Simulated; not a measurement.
# The self-interstitial Cu_i (6-fold void) in CuRhO2 (R-3m) at charge −1

How does the lattice of CuRhO2 (R-3m) respond to Cu_i (6-fold void) at charge −1, and which states lie at the filling edge? The model is a cell of 24 host atoms with 1 Cu put in.

Calculated with an electronic-structure code; plane-wave PAW DFT, PBEsol; relaxation and single points of a defect supercell at fixed charge in a uniform background.

### 1. Starting point

The cell holds 25 atoms: 7 Cu, 6 Rh and 12 O. Its edges and angles: a = 6.143 Å, b = 9.215 Å, c = 5.911 Å, α = 74.9°, β = 74.9°, γ = 60.0°. It derives from CuRhO2 (space group R-3m). Nearest the centre at fractional (0.860, 0.573, 0.839): Cu25 at 0.00 Å, Cu5 at 1.99 Å, Cu21 at 1.99 Å, Cu9 at 1.99 Å, O7 at 2.00 Å, O23 at 2.00 Å, O11 at 2.00 Å, Rh18 at 2.61 Å. The cell carries charge −1.

Screening for the image-charge correction: ε∞ = (12.56, 12.56, 11.17), ε0 = (14.32, 14.32, 11.77), computed on the host (DFPT, PBEsol).

The cell's shortest repeat is 5.9 Å.

The run is spin-polarised, with the moment locked to 2 μB.

### 2. Relaxing the atoms, PBEsol

Each atom starts 0.05 Å or so off its site in a random direction. Forces are taken at one point at (¼, ¼, ¼). The cell holds 1 electron more than the neutral one, with a uniform background that keeps it neutral on the whole. The moment is locked at 2 μB to get this spin state; other moments, where tried, are runs of their own.

Contents of qm1_M2.relax/input.yaml:

```yaml
crystal:
  lattice:
    - [-3.07171626, 5.32036864, 0.0]
    - [-9.21514879, 0.0, 0.0]
    - [-1.53585813, 0.88672811, 5.63838604]
  atoms:
    - { symbol: Cu, position: [0.0, 0.0, 0.0] }
    - { symbol: Rh, position: [0.25, 0.16666667, 0.5] }
    - { symbol: O, position: [0.0538223, 0.03588153, 0.67706623] }
    - { symbol: O, position: [0.4461777, 0.2974518, 0.32293377] }
    - { symbol: Cu, position: [0.0, 0.33333333, 0.0] }
    - { symbol: Rh, position: [0.25, 0.5, 0.5] }
    - { symbol: O, position: [0.0538223, 0.36921486, 0.67706623] }
    - { symbol: O, position: [0.4461777, 0.63078514, 0.32293377] }
    - { symbol: Cu, position: [0.0, 0.66666667, 0.0] }
    - { symbol: Rh, position: [0.25, 0.83333333, 0.5] }
    - { symbol: O, position: [0.0538223, 0.7025482, 0.67706623] }
    - { symbol: O, position: [0.4461777, 0.96411847, 0.32293377] }
    - { symbol: Cu, position: [0.5, 0.0, 0.0] }
    - { symbol: Rh, position: [0.75, 0.16666667, 0.5] }
    - { symbol: O, position: [0.5538223, 0.03588153, 0.67706623] }
    - { symbol: O, position: [0.9461777, 0.2974518, 0.32293377] }
    - { symbol: Cu, position: [0.5, 0.33333333, 0.0] }
    - { symbol: Rh, position: [0.75, 0.5, 0.5] }
    - { symbol: O, position: [0.5538223, 0.36921486, 0.67706623] }
    - { symbol: O, position: [0.9461777, 0.63078514, 0.32293377] }
    - { symbol: Cu, position: [0.5, 0.66666667, 0.0] }
    - { symbol: Rh, position: [0.75, 0.83333333, 0.5] }
    - { symbol: O, position: [0.5538223, 0.7025482, 0.67706623] }
    - { symbol: O, position: [0.9461777, 0.96411847, 0.32293377] }
    - { symbol: Cu, position: [0.860123, 0.573415, 0.839261] }
  host:
    repeats: [2, 3, 1]
    atoms:
      - { symbol: Cu, position: [0.0, 0.0, 0.0] }
      - { symbol: Rh, position: [0.5, 0.5, 0.5] }
      - { symbol: O, position: [0.10764459, 0.10764459, 0.67706623] }
      - { symbol: O, position: [0.89235541, 0.89235541, 0.32293377] }
total_charge: -1
basis:
  ecutwfc: 420
  xc_grid: 2
hamiltonian:
  xc: pbesol
  pseudopotentials: { kind: paw, paw: { folder: soft_1 }, xc_functional: pbe }
kpoints:
  mp_grid: { grid: [1, 1, 1], shift: [0.25, 0.25, 0.25] }
magnetization:
  spin_polarized: true
  initial_magnetization: 2
  spin_locking: { lock_magnetization: hard }
scf:
  occupations: { method: fixed }
  max_iter: 100
output:
  forces: true
  charged_corrections:
    epsilon: [12.56, 12.56, 11.17]
    static_epsilon: [14.32, 14.32, 11.77]
    defect_position: [0.860123, 0.573415, 0.839261]
relax:
  f_tol: 0.01
  max_steps: 80
  random_displacement: { amplitude: 0.05, seed: 5419 }
checkpoint:
  write: "../qm1_M2.relax.run"
  compress: false
  write_wavefunctions: true
  write_every: 100000
```

Command:

```
$ dft run input.yaml --threads 8 --pin off --max-ram 15073MiB --backend cpu --events-out ev --progress --plain --runs-dir out
```

Numbers of over 12 decimals in the logs are rounded to 6 here.

What it wrote:

```text
[... repeated set-up lines and file paths are left out, and long positions are rounded to six places ...]
Engine: dft, x86_64-unknown-linux-gnu
Pseudopotentials: kind: paw
Pseudopotential: Cu, paw, valence charge 19, recommended cutoff 420 eV (normal), soft_1/Cu.paw
Pseudopotential: Rh, paw, valence charge 17, recommended cutoff 420 eV (normal), soft_1/Rh.paw
Pseudopotential: O, paw, valence charge 6, recommended cutoff 420 eV (normal), soft_1/O.paw
Functional definition: PBEsol
  exchange = pbesol_x
  correlation = pbesol_c
Crystal: 25 atoms, lattice volume = 276.439 Å³
Basis set: ecut = 420 eV, 5395 PW (Γ), exchange–correlation on 90×128×80 points (8 copies of the dense FFT grid, shifted against one another)
Bands: 186, of which v1, the nominal top of the filled ones, is band 154 counted from 1 (153 counted from 0)
Symmetry: 1 space group operations
k-points: 1
Non-local potential: Cu, projectors of the file, l = 0: 3, l = 1: 2, l = 2: 3, l = 3: 1
Non-local potential: Rh, projectors of the file, l = 0: 3, l = 1: 2, l = 2: 2, l = 3: 1
Non-local potential: O, projectors of the file, l = 0: 2, l = 1: 2, l = 2: 1
PAW form: soft (Blöchl's): semilocal exchange-correlation on the pseudo side does not see the compensation charge
PAW frozen core: Cu, regenerated for the run's functional, and the local potential with it (the file was generated under x = pbe(κ = 0.804, μ = 0.219515), c = pbe(β = 0.066725))
PAW frozen core: Rh, regenerated for the run's functional, and the local potential with it (the file was generated under x = pbe(κ = 0.804, μ = 0.219515), c = pbe(β = 0.066725))
PAW frozen core: O, regenerated for the run's functional, and the local potential with it (the file was generated under x = pbe(κ = 0.804, μ = 0.219515), c = pbe(β = 0.066725))
PAW one-centre angular grid: Cu, 590 points (default); XC on 64 Gauss nodes
PAW one-centre angular grid: Rh, 590 points (default); XC on 64 Gauss nodes
PAW one-centre angular grid: O, 110 points (default); XC on 64 Gauss nodes
Initial density: superposition of atomic densities (chi_scale 0.1, normalization cell, long waves kept (reshape's long-wave potential 0.65 eV rms))
Starting moments: Σ|m| = 2 μB on 25 of 25 sites
Initial wavefunctions: pseudopotential atomic-orbital guess
Functional: x = pbesol(κ = 0.804, μ = 0.123457), c = pbesol(β = 0.046)
SCF iter   1: F=—  HF=-90868.458690 eV  |F-HF|=—  |Δ(HF+E_count)|=         —  Δρ=9.66e-2 (↑8.12e-2 ↓9.66e-2)  dr2=2.28e2  dr2_m=4.90e-1  M=2.000 μB ∫|m|=2.015 μB  β_m=0.30  ethr=3.10e-3  ⟨swp⟩=4.0  Hψ=1128  notcnv=0  defer=54
preconditioner: auto → Resta (q_TF=auto, 2.778 Å⁻¹)  ε∞=9.3  [insulator: Δε(μ)=0.061 eV  Ē_g=11.055 eV  n_scr=100 (ndim 8)  ℏωp=31.9 eV  f_vac=0.007  ε∞_Penn≈9.3]
spin=Collinear: Resta preconditioning applied to the charge; magnetization (m = ρ↑ − ρ↓) channel mixes plain (no charge-response kernel on spin).
SCF iter   2: F=—  HF=-90853.348649 eV  |F-HF|=—  |Δ(HF+E_count)|=    1.51e1  Δρ=5.29e-2 (↑4.92e-2 ↓5.29e-2)  dr2=2.65e1  dr2_m=8.29e-2  M=2.000 μB ∫|m|=2.004 μB  β_m=0.30  ethr=3.10e-3  ⟨swp⟩=2.5  Hψ=666  notcnv=0  defer=57
SCF iter   3: F=—  HF=-90849.952987 eV  |F-HF|=—  |Δ(HF+E_count)|=    3.40e0  Δρ=3.09e-2 (↑2.75e-2 ↓3.09e-2)  dr2=9.99e0  dr2_m=5.76e-2  M=2.000 μB ∫|m|=2.006 μB  β_m=0.42  ethr=3.10e-3  ⟨swp⟩=2.0  Hψ=540  notcnv=0  defer=53
SCF iter   4: F=—  HF=-90848.738450 eV  |F-HF|=—  |Δ(HF+E_count)|=    1.21e0  Δρ=2.07e-2 (↑1.99e-2 ↓2.07e-2)  dr2=3.09e0  dr2_m=2.81e-2  M=2.000 μB ∫|m|=2.011 μB  β_m=0.44  ethr=3.10e-3  ⟨swp⟩=3.0  Hψ=727  notcnv=0  defer=55
SCF iter   5: F=—  HF=-90848.468660 eV  |F-HF|=—  |Δ(HF+E_count)|=   2.70e-1  Δρ=8.98e-3 (↑7.81e-3 ↓8.98e-3)  dr2=9.09e-1  dr2_m=9.33e-3  M=2.000 μB ∫|m|=2.016 μB  β_m=0.46  ethr=1.00e-3  ⟨swp⟩=2.0  Hψ=736  notcnv=0  defer=54
SCF iter   6: F=—  HF=-90848.333808 eV  |F-HF|=—  |Δ(HF+E_count)|=   1.35e-1  Δρ=5.69e-3 (↑5.69e-3 ↓4.47e-3)  dr2=1.95e-1  dr2_m=7.34e-3  M=2.000 μB ∫|m|=2.022 μB  β_m=0.52  ethr=2.95e-4  ⟨swp⟩=3.0  Hψ=618  notcnv=0  defer=60
SCF iter   7: F=—  HF=-90848.336327 eV  |F-HF|=—  |Δ(HF+E_count)|=   2.52e-3  Δρ=6.18e-3 (↑6.14e-3 ↓6.18e-3)  dr2=2.83e-1  dr2_m=2.13e-3  M=2.000 μB ∫|m|=2.024 μB  β_m=0.44  ethr=6.34e-5  ⟨swp⟩=2.0  Hψ=729  notcnv=0  defer=57
SCF iter   8: F=—  HF=-90848.294799 eV  |F-HF|=—  |Δ(HF+E_count)|=   4.15e-2  Δρ=1.53e-3 (↑1.25e-3 ↓1.53e-3)  dr2=2.12e-2  dr2_m=3.88e-4  M=2.000 μB ∫|m|=2.025 μB  β_m=0.45  ethr=6.34e-5  ⟨swp⟩=2.0  Hψ=632  notcnv=0  defer=60
SCF iter   9: F=—  HF=-90848.295258 eV  |F-HF|=—  |Δ(HF+E_count)|=   4.59e-4  Δρ=1.00e-3 (↑7.96e-4 ↓1.00e-3)  dr2=1.07e-2  dr2_m=1.45e-4  M=2.000 μB ∫|m|=2.025 μB  β_m=0.57  ethr=6.87e-6  ⟨swp⟩=2.0  Hψ=437  notcnv=0  defer=60
SCF iter  10: F=—  HF=-90848.296017 eV  |F-HF|=—  |Δ(HF+E_count)|=   7.59e-4  Δρ=8.08e-4 (↑8.00e-4 ↓8.08e-4)  dr2=5.53e-3  dr2_m=7.85e-5  M=2.000 μB ∫|m|=2.026 μB  β_m=0.51  ethr=3.47e-6  ⟨swp⟩=2.0  Hψ=627  notcnv=0  defer=60
SCF iter  11: F=—  HF=-90848.295052 eV  |F-HF|=—  |Δ(HF+E_count)|=   9.65e-4  Δρ=3.93e-4 (↑3.93e-4 ↓3.29e-4)  dr2=1.21e-3  dr2_m=2.91e-5  M=2.000 μB ∫|m|=2.026 μB  β_m=0.48  ethr=1.80e-6  ⟨swp⟩=2.0  Hψ=627  notcnv=0  defer=60
SCF iter  12: F=—  HF=-90848.294899 eV  |F-HF|=—  |Δ(HF+E_count)|=   1.54e-4  Δρ=1.87e-4 (↑1.73e-4 ↓1.87e-4)  dr2=2.75e-4  dr2_m=1.68e-6  M=2.000 μB ∫|m|=2.026 μB  β_m=0.52  ethr=3.91e-7  ⟨swp⟩=2.0  Hψ=478  notcnv=0  defer=51
SCF iter  13: F=—  HF=-90848.294940 eV  |F-HF|=—  |Δ(HF+E_count)|=   4.06e-5  Δρ=1.59e-4 (↑1.59e-4 ↓1.54e-4)  dr2=1.96e-4  dr2_m=9.70e-7  M=2.000 μB ∫|m|=2.026 μB  β_m=0.44  ethr=8.92e-8  ⟨swp⟩=2.0  Hψ=621  notcnv=0  defer=51
SCF iter  14: F=—  HF=-90848.294930 eV  |F-HF|=—  |Δ(HF+E_count)|=   9.11e-6  Δρ=8.60e-5 (↑7.06e-5 ↓8.60e-5)  dr2=4.86e-5  dr2_m=7.49e-7  M=2.000 μB ∫|m|=2.026 μB  β_m=0.42  ethr=6.37e-8  ⟨swp⟩=2.0  Hψ=589  notcnv=0  defer=51
SCF iter  15: F=—  HF=-90848.294932 eV  |F-HF|=—  |Δ(HF+E_count)|=   1.62e-6  Δρ=5.53e-5 (↑5.53e-5 ↓4.97e-5)  dr2=1.88e-5  dr2_m=3.79e-7  M=2.000 μB ∫|m|=2.026 μB  β_m=0.37  ethr=1.58e-8  ⟨swp⟩=2.0  Hψ=629  notcnv=0  defer=51
SCF iter  16: F=—  HF=-90848.294931 eV  |F-HF|=—  |Δ(HF+E_count)|=   1.00e-6  Δρ=2.60e-5 (↑2.60e-5 ↓2.32e-5)  dr2=5.02e-6  dr2_m=2.51e-7  M=2.000 μB ∫|m|=2.026 μB  β_m=0.40  ethr=6.11e-9  ⟨swp⟩=2.0  Hψ=629  notcnv=0  defer=51
SCF iter  17: F=—  HF=-90848.294932 eV  |F-HF|=—  |Δ(HF+E_count)|=   5.78e-7  Δρ=2.02e-5 (↑1.52e-5 ↓2.02e-5)  dr2=2.78e-6  dr2_m=1.34e-7  M=2.000 μB ∫|m|=2.026 μB  β_m=0.40  ethr=8.12e-10  ⟨swp⟩=3.0  Hψ=994  notcnv=0
[...]
SCF iter   4: F=—  HF=-90852.200336 eV  |F-HF|=—  |Δ(HF+E_count)|=   3.79e-5  Δρ=5.38e-5 (↑5.15e-5 ↓5.38e-5)  dr2=2.85e-5  dr2_m=2.08e-7  M=2.000 μB ∫|m|=2.033 μB  β_m=0.45  ethr=1.17e-7  ⟨swp⟩=2.0  Hψ=624  notcnv=0  defer=51
SCF iter   5: F=—  HF=-90852.200338 eV  |F-HF|=—  |Δ(HF+E_count)|=   1.69e-6  Δρ=2.78e-5 (↑2.78e-5 ↓2.73e-5)  dr2=8.30e-6  dr2_m=5.17e-8  M=2.000 μB ∫|m|=2.033 μB  β_m=0.57  ethr=9.25e-9  ⟨swp⟩=2.0  Hψ=431  notcnv=0  defer=51
SCF iter   6: F=—  HF=-90852.200338 eV  |F-HF|=—  |Δ(HF+E_count)|=   7.89e-8  Δρ=3.34e-5 (↑3.19e-5 ↓3.34e-5)  dr2=7.96e-6  dr2_m=1.66e-8  M=2.000 μB ∫|m|=2.033 μB  β_m=0.48  ethr=2.70e-9  ⟨swp⟩=2.0  Hψ=621  notcnv=0  defer=51
SCF iter   7: F=—  HF=-90852.200336 eV  |F-HF|=—  |Δ(HF+E_count)|=   1.33e-6  Δρ=7.29e-6 (↑7.29e-6 ↓7.27e-6)  dr2=4.79e-7  dr2_m=2.55e-9  M=2.000 μB ∫|m|=2.033 μB  β_m=0.47  ethr=2.59e-9  ⟨swp⟩=2.0  Hψ=621  notcnv=0  defer=51
SCF iter   8: F=—  HF=-90852.200336 eV  |F-HF|=—  |Δ(HF+E_count)|=   8.79e-9  Δρ=4.58e-6 (↑4.29e-6 ↓4.58e-6)  dr2=1.41e-7  dr2_m=9.90e-10  M=2.000 μB ∫|m|=2.033 μB  β_m=0.60  ethr=1.55e-10  ⟨swp⟩=2.0  Hψ=619  notcnv=0  defer=51
SCF iter   9: F=—  HF=-90852.200337 eV  |F-HF|=—  |Δ(HF+E_count)|=   5.20e-8  Δρ=4.86e-6 (↑4.64e-6 ↓4.86e-6)  dr2=1.83e-7  dr2_m=3.69e-10  M=2.000 μB ∫|m|=2.033 μB  β_m=0.57  ethr=3.25e-11  ⟨swp⟩=3.0  Hψ=994  notcnv=0
SCF iter  10: F=-90852.200336 eV  HF=-90852.200337 eV  |F-HF|=4.35e-8  |Δ(HF+E_count)|=   8.09e-9  Δρ=2.35e-6 (↑2.30e-6 ↓2.35e-6)  dr2=5.00e-8  dr2_m=1.38e-10  M=2.000 μB ∫|m|=2.033 μB  ethr=3.25e-11  ⟨swp⟩=2.0  Hψ=1004  notcnv=0
SCF 19 converged in 10 iterations: F = -90852.200336 eV  dr2 = 5.00e-8
relax step  19: F+E_penalty+E_count = -90852.20033648 eV  Δ(F+E_penalty+E_count) = -6.554e-5 eV  max|allowed force component| = 7.762e-3 eV/Å  Δτ_max = 0.0081 Å  (10 SCF iters, accepted)
NSCF: frozen V_eff on 1 k-points
the band table was solved once a step of the walk had ended and its energy, with any forces and stress, was formed, with the checks that follow a solve (1436 applications of the Hamiltonian). They found nothing against the state; [...]
SCF converged after 10 iterations
Stability checked in part: among states of this total moment the steps that led to this state did not find it unstable. No probe was made; neither looks for a lower state of another moment (fixed_total_moment; see scf.lower_state_search)
Magnetization: 2.0000 μB (155.0000 up, 153.0000 down)
Absolute magnetization: 2.0367 μB (∫|ρ↑−ρ↓|, with the PAW one-centre terms)
Spin contamination: 0.0052 ħ² per cell (⟨S²⟩ above its minimum at these occupations)
Per-site moments (μB) at R_I (Å): [(0.025857, 0.744497), (0.086593, 0.818646), (0.016714, 0.744610), [... 22 left out ...]
Free energy (F): -90852.200336 eV
Harris-Foulkes:  -90852.200337 eV  (|F-HF|=4.35e-8)
Internal energy: -90852.200336 eV  (E = F + TS)
E sigma→0 (E₀):  -90852.200336 eV
Fermi energy:    14.400686 (↑ 14.424358, ↓ 13.592935) eV
--- Per-component energies (eV) ---
  E_band       = -4013.286291
  E_kinetic    = 7084.571805
  E_local      = -50813.862268  (includes V_loc(G=0)·N_el)
  E_nonlocal   = 8730.260661
  E_hartree    = 20835.434165
  E_xc         = -2524.871631
  E_vxc        = -3217.643810  (∫ρ·V_xc dr)
  E_paw        = -35596.166774  (= ΣΔE_a)
  E_vpaw       = -7467.483801  (= ΣTr[D̂ρ^β])
  E_aug_tail   = 0.015593  (compensation charges beyond the density's cutoff)
  E_ewald      = -38571.105966
  E_core_change = 3.524077  (= ΣΔE_core)
  E_smearing   = -0.000000  (= −TS)
  E_closure    = 0.000000  (closes the sum)
  E_deformation_potential = -19.759929  (in the stress; not in F)
  Σ components = -90852.200336   (vs F -90852.200336, Δ=0.00e0)
--- Forces (eV/Å), atoms counted from 1 ---
  atom   1  Cu    -0.00212008     0.00038968    -0.00024949
  atom   2  Rh    -0.00175785    -0.00010920     0.00503864
  atom   3  O      0.00043149    -0.00022752    -0.00163534
  atom   4  O      0.00023101     0.00123948    -0.00211928
  atom   5  Cu    -0.00267756    -0.00400293     0.00146245
  atom   6  Rh     0.00072043    -0.00040092    -0.00063244
  atom   7  O      0.00276709    -0.00207904    -0.00199852
  atom   8  O      0.00125029    -0.00047271     0.00110291
  atom   9  Cu     0.00381424    -0.00177685     0.00060263
  atom  10  Rh    -0.00178149    -0.00292483    -0.00110271
  atom  11  O     -0.00117142    -0.00077064    -0.00076225
  atom  12  O     -0.00114390    -0.00145542    -0.00148557
  atom  13  Cu     0.00164206    -0.00121499     0.00117450
  atom  14  Rh    -0.00058507    -0.00089081     0.00089973
  atom  15  O     -0.00108951    -0.00096495    -0.00049717
  atom  16  O      0.00183003     0.00016006    -0.00054698
  atom  17  Cu     0.00011268    -0.00073099    -0.00002879
  atom  18  Rh    -0.00149390     0.00169044    -0.00284470
  atom  19  O     -0.00164376     0.00166811     0.00275692
  atom  20  O     -0.00009611     0.00150263     0.00304262
  atom  21  Cu    -0.00046467     0.00054924    -0.00098198
  atom  22  Rh    -0.00225893     0.00048652     0.00055629
  atom  23  O      0.00097023     0.00065183     0.00214463
  atom  24  O      0.00260283     0.00193830    -0.00094132
  atom  25  Cu     0.00193147     0.00776302    -0.00292335
  max |Σ_I F_I| component: 3.14e-5 eV/Å
--- Charged-cell corrections in eV (Makov–Payne, q = -1.000 e, ε = [14.320, 14.320, 11.770]) ---
  F (periodic)     = -90852.200336  (uncorrected; the corrections below are reported, never added to it)
  E_corr1          = +0.229787  (monopole, q²α_M/2ε̄L, of the cell on which ε is isotropic)
  F Makov-Payne    = -90851.970550  (F + E_corr1; no measured alignment; for a localised charge, not one spread in a band: unchecked)
  no potential alignment in this run, which stands beside a crystal: run the host's input off dft write-host-input, and read the two finished runs by dft place-levels (neither reads a slab, a wire or a sheet, whose cell leaves a vacuum)
--- Band table (eV) ---
  k-point 0 ↑: bands = ["-98.5330", "-98.5205", "-98.4916", "-98.4910", [... 178 left out ...] "22.8199", "23.2845", "23.5884", "23.8010"]
  k-point 0 ↓: bands = ["-98.5090", "-98.4869", "-98.4519", "-98.4108", [... 178 left out ...] "22.8745", "23.3483", "23.6467", "23.8571"]
--- Relaxed structure (19 steps of the walk, 18 accepted, 0 SCFs on fresh bases) ---
  F+E_penalty+E_count = -90852.20033648 eV   max|allowed force component| = 7.762e-3 eV/Å
  atoms:
    - { symbol: Cu, position: [-0.004399, 0.010917, -0.002588] }
    - { symbol: Rh, position: [0.263370, 0.166558, 0.501944] }
    - { symbol: O, position: [0.056451, 0.043575, 0.677343] }
    - { symbol: O, position: [0.456373, 0.301035, 0.318883] }
    - { symbol: Cu, position: [0.137022, 0.269319, 0.019222] }
    - { symbol: Rh, position: [0.251860, 0.504699, 0.494764] }
    - { symbol: O, position: [0.105705, 0.351535, 0.699206] }
    - { symbol: O, position: [0.410263, 0.654616, 0.308325] }
    - { symbol: Cu, position: [-0.013784, 0.671097, -0.004795] }
    - { symbol: Rh, position: [0.241063, 0.842442, 0.496676] }
    - { symbol: O, position: [0.049121, 0.707266, 0.672748] }
    - { symbol: O, position: [0.447391, 0.965653, 0.318416] }
    - { symbol: Cu, position: [0.520424, -0.008462, -0.003323] }
    - { symbol: Rh, position: [0.757791, 0.171059, 0.497375] }
    - { symbol: O, position: [0.568907, 0.035609, 0.675278] }
    - { symbol: O, position: [0.968775, 0.291840, 0.327118] }
    - { symbol: Cu, position: [0.513304, 0.336239, -0.005811] }
    - { symbol: Rh, position: [0.748241, 0.507060, 0.484381] }
    - { symbol: O, position: [0.556733, 0.375708, 0.669024] }
    - { symbol: O, position: [0.945348, 0.633973, 0.317172] }
    - { symbol: Cu, position: [0.406420, 0.732018, -0.007144] }
    - { symbol: Rh, position: [0.749440, 0.837977, 0.493164] }
    - { symbol: O, position: [0.537769, 0.719336, 0.672946] }
    - { symbol: O, position: [0.941673, 0.970974, 0.317422] }
    - { symbol: Cu, position: [0.773439, 0.493730, 0.915186] }
```

Wall time 27 s (8 threads of AMD EPYC 9B45 (Zen 5), shared host); peak memory 1 GiB.

Relaxation path:

| step | energy less that of the first step (eV) | largest force component (eV/Å) |
| --- | --- | --- |
| 1 | 0.0000 | 5.4984 |
| 2 | -2.8147 | 2.3767 |
| 3 | -3.6725 | 0.7405 |
| 4 | -3.8050 | 0.1173 |
| 5 | -3.8171 | 0.2388 |
| 6 | -3.8358 | 0.0984 |
| 7 | -3.8538 | 0.1549 |
| 8 | -3.8711 | 0.0823 |
| 9 | -3.8791 | 0.2271 |
| 10 | -3.8841 | 0.1139 |
| 11 | -3.8984 | 0.0838 |
| 12 | -3.8868 | 0.2783 |
| 13 | -3.9029 | 0.0707 |
| 14 | -3.9037 | 0.0493 |
| 15 | -3.9041 | 0.0664 |
| 16 | -3.9050 | 0.0305 |
| 17 | -3.9052 | 0.0312 |
| 18 | -3.9053 | 0.0120 |
| 19 | -3.9054 | 0.0078 |

Relaxation step 12 was tried and not accepted.

The atoms that moved most (Å, from the sites as typed, ahead of the random displacement, the mean shift of all atoms taken out):

```csv
atom,dx,dy,dz,length
Cu25,0.893,-0.400,0.425,1.067
Cu5,0.148,0.739,0.105,0.762
Cu21,-0.295,-0.511,-0.043,0.591
O7,-0.022,0.289,0.122,0.314
O8,-0.078,-0.211,-0.085,0.240
O23,-0.090,-0.096,-0.026,0.134
O16,-0.015,0.117,0.021,0.120
Cu13,0.029,0.099,-0.022,0.106
```

Final coordinates:

```xyz
25
Lattice="-3.0717 5.3204 0.0000 -9.2151 0.0000 0.0000 -1.5359 0.8867 5.6384" Properties=species:S:1:pos:R:3 pbc="T T T"
Cu   -0.0831   -0.0257   -0.0146
Rh   -3.1148    1.8463    2.8302
O    -1.6153    0.9010    3.8191
O    -4.6657    2.7108    1.7980
Cu   -2.9322    0.7461    0.1084
Rh   -6.1844    1.7787    2.7897
O    -4.6380    1.1824    3.9424
O    -7.7661    2.4562    1.7385
Cu   -6.1346   -0.0776   -0.0270
Rh   -9.2665    1.7230    2.8005
O    -7.7017    0.8579    3.7932
O   -10.7619    2.6626    1.7954
Cu   -1.5155    2.7659   -0.0187
Rh   -4.6680    4.4728    2.8044
O    -3.1128    3.6256    3.8075
O    -6.1676    5.4443    1.8444
Cu   -4.6663    2.7258   -0.0328
Rh   -7.7150    4.4104    2.7311
O    -6.1999    3.5553    3.7722
O    -9.2331    5.3108    1.7883
Cu   -7.9831    2.1560   -0.0403
Rh  -10.7816    4.4246    2.7807
O    -9.3142    3.4579    3.7943
O   -12.3277    5.2915    1.7897
Cu   -8.3312    4.9265    5.1602
```

The largest force component ends at 0.0078 eV/Å, within the tolerance of 0.01 eV/Å. The energy fell by 3.91 eV, counted from the randomly displaced start.

Neighbours of Cu25 at the end:

| atom | distance (Å) |
| --- | --- |
| O7 | 2.087 |
| O23 | 2.234 |
| Cu5 | 2.253 |
| Cu21 | 2.270 |
| Cu17 | 2.541 |
| Rh18 | 2.559 |
| Cu9 | 2.732 |
| O16 | 2.786 |

(Part 1 of 3 ends here.)

[Logs are printed without paths, hosts, clocks, repeated set-up lines and the standing remarks that a program may print on its own settings, such as how far it seeks lower states.]

[Hosts, paths, dates, database ids (printed as entryN), source tags and the programs' standing remarks are cut or masked in the printed files.]

[A defect's name tells the site on which it was built; relaxed atoms can leave that site.]

[For some hosts the program warned that the k-mesh of the response run may be too coarse for force constants and the static dielectric constant; such warnings are not shown here.]
